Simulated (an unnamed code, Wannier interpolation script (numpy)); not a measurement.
# Spin Hall response of CuNi, part 2 of 2

How well does CuNi turn a charge current into a spin current?

unnamed code; PBE, plane waves, spinors with spin–orbit coupling; Wannier interpolation.

So far. Step 2 (SCF on spinors): The moments are lost. Step 3 (Overlaps and projections): The run wrote the overlaps, projections and energies for the next step.

### Step 4. Sums over the zone

Level of this step: Wannier interpolation of PBE plane-wave DFT on spinors with spin-orbit coupling, norm-conserving fully relativistic potentials; rigid bands, intrinsic parts; majority spin along the axis (Wannier interpolation script (numpy)).

The spin Berry curvature peaks sharply where spin–orbit coupling splits states near the Fermi energy, so the sum is repeated on finer meshes, and a temperature smooths the occupation step.

A script picks the subspace from the projections, lowers the spread by a short descent, and takes spin and orbital operators from the orthonormalised projections. Pairs of states closer than 0.02 eV are damped in the spin and orbital sums (the key broadening serves the optics alone). Meshes are rounded to multiples of the Wannier mesh, and the results are averaged over the point group, which imposes its zeros and equalities. The tops of the windows are set anew from the energies on the Wannier mesh. The key l_leaves_out drops the listed p shells from the orbital operator. Vectors are given as (σ_yz, σ_zx, σ_xy). The axis is that of the majority spin, which the programs print as a positive magnetization (up less down electrons); the magnetic moment of electrons points against their spin, so papers that count along it give the other sign.

File berry.in:

```
seed = w
model = projections
fermi_energy = 18.50116
temperature = 200
threads = 2
electrons = 21
meshes = 18 18 12  36 36 24  54 54 36
reduce_mesh = true
outer_window = 9.05 66.11
frozen_window = 9.05 21.50
subspace_iterations = 15
spread_steps = 150
start = atomic
l_leaves_out = 2 5  # p shells of the metals
broadening = 0.1
bands_file = bands.tsv
path = 0 0 0  -0.5 0.5 0  -0.34748536 0.65251464 0  0.34748536 0.34748536 0  0 0 0  0 0 0.5
check_window = 1.5
```

Run with:

```bash
> python berry.py berry.in
```

Log:

```text
Wannier interpolation of Berry-phase quantities

 bands 92, functions 36, k-points 144 (6 6 4), neighbours 8
 states in the outer window: 52 to 74; frozen: 20 to 24
 subspace: Omega_I = 18.6136 A^2 after 15 iterations; least singular value of the projections 6.53e-02; spread descent 44 steps; share on the trial orbitals 0.9914
 total spread 30.3508 A^2
   n      centre (A)                     spread (A^2)
   1    1.2872    0.0000    2.0666     1.2217
   2    1.2872    0.0000    2.0666     1.2217
   3    1.2872    0.0000    2.0666     1.4298
   4    1.2872    0.0000    2.0666     1.4298
   5    1.2872    0.0000    2.0666     1.3854
   6    1.2872    0.0000    2.0666     1.3854
[...]
sums are averaged over 16 operations of the point group (8 with time reversal)
 Fermi level of the model for 21 electrons at 200 K: 18.4756 eV (-26 meV from the typed one)

 bands on the path within 1.5 eV of the Fermi level: miss against the run's own, r.m.s. 8.1 meV, largest 66 meV (1158 levels)
 model ready after 25 s

 anomalous Hall conductivity at the Fermi level (S/cm)
   mesh            T = 0: yz          zx          xy    |  T: yz          zx          xy       seconds   points summed
   18   18   12          0.0         0.0         0.0  |         0.0         0.0         0.0       5.8      3888
   36   36   24          0.0         0.0         0.0  |         0.0         0.0         0.0      10.6      7488
   54   54   36          0.0         0.0         0.0  |         0.0         0.0         0.0      25.1     18000
 mesh 18 18 12: spin Hall z:xy x:yz y:zx    1014.5     940.6     507.3; orbital     751.8    -263.7     292.2; Nernst   0.000   0.000   0.000
 mesh 36 36 24: spin Hall z:xy x:yz y:zx    1086.9     988.9     480.9; orbital     632.3    -204.4     252.1; Nernst   0.000   0.000   0.000
 mesh 54 54 36: spin Hall z:xy x:yz y:zx    1492.9     824.7     484.3; orbital     714.3    -489.4     278.3; Nernst   0.000   0.000   0.000
 largest part removed by the averaging on the shifted mesh 18 18 12 (noise of model and mesh): ahc 0, shc 72, ohc 606

 at the Fermi level, T = 200 K: states below 21.001, density of states 1.672 /eV a cell
[...]
plasma energies xx yy zz (eV):    5.657    5.811    4.762
[...]
spin Hall conductivity ((hbar/e) S/cm); rows current, columns field
   x         0.0        0.0        0.0
             0.0        0.0      824.7
             0.0     -852.8        0.0
   y         0.0        0.0     -454.4
             0.0        0.0        0.0
           484.3        0.0        0.0
   z         0.0     1492.9        0.0
         -1517.8        0.0        0.0
             0.0        0.0        0.0
 orbital (atom-centred) Hall conductivity ((hbar/e) S/cm); rows current, columns field
   x         0.0        0.0        0.0
             0.0        0.0     -489.4
             0.0     -257.7        0.0
   y         0.0        0.0      780.4
             0.0        0.0        0.0
           278.3        0.0        0.0
   z         0.0      714.3        0.0
          -969.4        0.0        0.0
             0.0        0.0        0.0
[...]
done after 66 s
```

Run time: 67 s. Hardware: 2 threads of Arm Neoverse V1, shared host; peak memory 0.77 GiB.

Counting electrons on the dense mesh moves the Fermi energy by -26 meV from the typed one; the mesh and smearing of the self-consistent run and the miss of the model all enter. All sums of the script use the moved value.

The model follows the run's bands within 1.5 eV of the Fermi energy to 8.1 meV r.m.s. and 66 meV at worst, inside the 50 and 400 meV that were set as limits.

Wannier model against the run's bands. The electronic bands at the labelled points (eV, zero at the Fermi level of the self-consistent run; # counts the bands kept):

```tsv
point	#17	#18	#19	#20	#21	#22	#23	#24
Γ	-1.14	-1.14	-0.79	-0.79	-0.28	-0.28	-0.07	-0.07
0.47 of the way	-1.03	-1.03	-0.91	-0.91	-0.20	-0.20	3.18	3.18
Y	-0.36	-0.36	-0.20	-0.20	0.25	0.25	5.47	5.47
0.47 of the way	-0.69	-0.69	-0.31	-0.31	1.33	1.33	5.50	5.50
C0	-0.98	-0.98	-0.62	-0.62	3.97	3.97	5.08	5.08
0.47 of the way	-0.65	-0.65	0.03	0.03	1.38	1.38	2.11	2.11
Σ0	-0.98	-0.98	-0.62	-0.62	3.97	3.97	5.08	5.08
0.47 of the way	-1.44	-1.44	-0.67	-0.67	-0.15	-0.15	5.39	5.39
Γ	-1.14	-1.14	-0.79	-0.79	-0.28	-0.28	-0.07	-0.07
0.53 of the way	-1.70	-1.70	-1.20	-1.20	-0.36	-0.36	-0.25	-0.25
Z	-1.70	-1.70	-1.25	-1.25	-0.59	-0.59	-0.28	-0.28
```

The same for DFT:

```tsv
point	#17	#18	#19	#20	#21	#22	#23	#24
Γ	-1.14	-1.14	-0.79	-0.79	-0.28	-0.28	-0.07	-0.07
Y	-0.36	-0.36	-0.20	-0.20	0.25	0.25	5.03	5.03
C0	-0.98	-0.98	-0.62	-0.62	3.99	3.99	4.43	4.43
Σ0	-0.98	-0.98	-0.62	-0.62	3.99	3.99	4.43	4.43
Γ	-1.14	-1.14	-0.79	-0.79	-0.28	-0.28	-0.07	-0.07
Z	-1.70	-1.70	-1.25	-1.25	-0.59	-0.59	-0.28	-0.28
```

On the meshes from coarse to fine the spin Hall component z:xy at 200 K reads 1014, 1087 and 1493 (hbar/e) S/cm. The last step changes it by about 27 %, so the sum is not converged.

T = 200 K, mesh [54, 54, 36]. Spin Hall conductivity against shift of the Fermi energy, zero at the neutral filling; values in (hbar/e) S/cm:

```tsv
shift of the Fermi energy (eV)	z:xy	x:yz	y:zx
-1.50	-98.5	134	-76.5
-1.40	-42.2	102	-162
-1.30	-124	-18.2	-264
-1.20	-95.6	-70.1	-75.9
-1.10	13.2	163	189
-1.00	-164	537	286
-0.90	-375	198	144
-0.80	132	-71.8	242
-0.65	-37.2	429	338
-0.55	-203	689	455
-0.45	210	1115	480
-0.35	413	1031	377
-0.25	750	584	441
-0.15	997	572	439
-0.05	1337	743	485
0.00	1493	825	484
0.05	1379	887	509
0.15	702	895	521
0.25	447	428	630
0.35	299	345	601
0.45	227	303	343
0.55	179	291	314
0.65	147	286	257
0.80	144	176	168
0.90	123	152	142
1.00	112	134	127
1.10	104	120	116
1.20	114	113	115
1.30	132	107	121
1.40	87.3	92.9	91.5
1.50	77	85.2	82.7
```

Lorentzian half width 0.1 eV; sound only where both levels lie in the frozen window. The interband conductivity by photon energy:

```tsv
photon energy (eV)	Re xx (S/cm)	Re yy (S/cm)	Re zz (S/cm)
0.0000	2222	2386	5055
0.2500	3570	3406	5500
0.5000	4213	4194	5940
0.7500	4081	4550	5683
1.0000	4284	4778	5251
1.2500	4813	5035	4893
1.5000	5498	5105	4554
1.7500	5235	5011	4231
2.0000	4798	4599	3966
2.2500	4496	4260	3845
2.5000	4372	3999	3700
2.7500	4210	3802	3551
3.0000	3946	3629	3577
3.2500	3889	3566	3433
3.5000	3595	3358	3312
3.7500	3409	3182	3115
4.0000	3167	2991	2943
4.2500	3006	2913	2803
4.5000	2886	2898	2827
4.7500	2996	3468	3500
5.0000	4243	4763	5224
5.2500	6558	5264	5880
5.5000	5463	5625	4709
5.7500	4039	4392	3855
6.0000	3320	3909	3455
```

### Step 5. Results

```
state                                                     : non-magnetic
spin Hall conductivity z:xy (spin:current,field) at 200 K : 1493 (hbar/e) S/cm
Wannier functions                                         : 36, miss along the path 8.1 meV r.m.s. near the Fermi energy
```

**Reading.** The spin Hall conductivity z:xy is 1493 (hbar/e) S/cm (in doubt, see below). Within ±1.0 eV this spin Hall component is largest in size, about 1493, with the Fermi energy shifted by 0.00 eV, and it changes sign in that range; away from zero shift the mesh wasn't checked. In doubt: the spin Hall value (not converged in the mesh). Only the intrinsic part is computed; wherever there are carriers, scattering adds side-jump and skew parts of either sign. The typed moments were lost or fell under 0.15 μB, so the values are those of a state taken as non-magnetic. The cell comes from a database of computed structures and need not be a phase that has been made.

[Logs and program files are shortened in this print: banners, set-up blocks, solver, clock and traceback lines can be left out without a mark of their own.]

[Logs are printed without paths, hosts, clocks, repeated set-up lines and the standing remarks that a program may print on its own settings, such as how far it seeks lower states.]

[Hosts, paths, dates, database ids (printed as entryN), source tags and the programs' standing remarks are cut or masked in the printed files.]

[Where a cell is said to come from a database of computed structures, the database is the Materials Project.]

[Lattice constants of own cells that a recipe calls measured were typed without a cited source.]

[This study's Quantum ESPRESSO runs used version 7.5.]
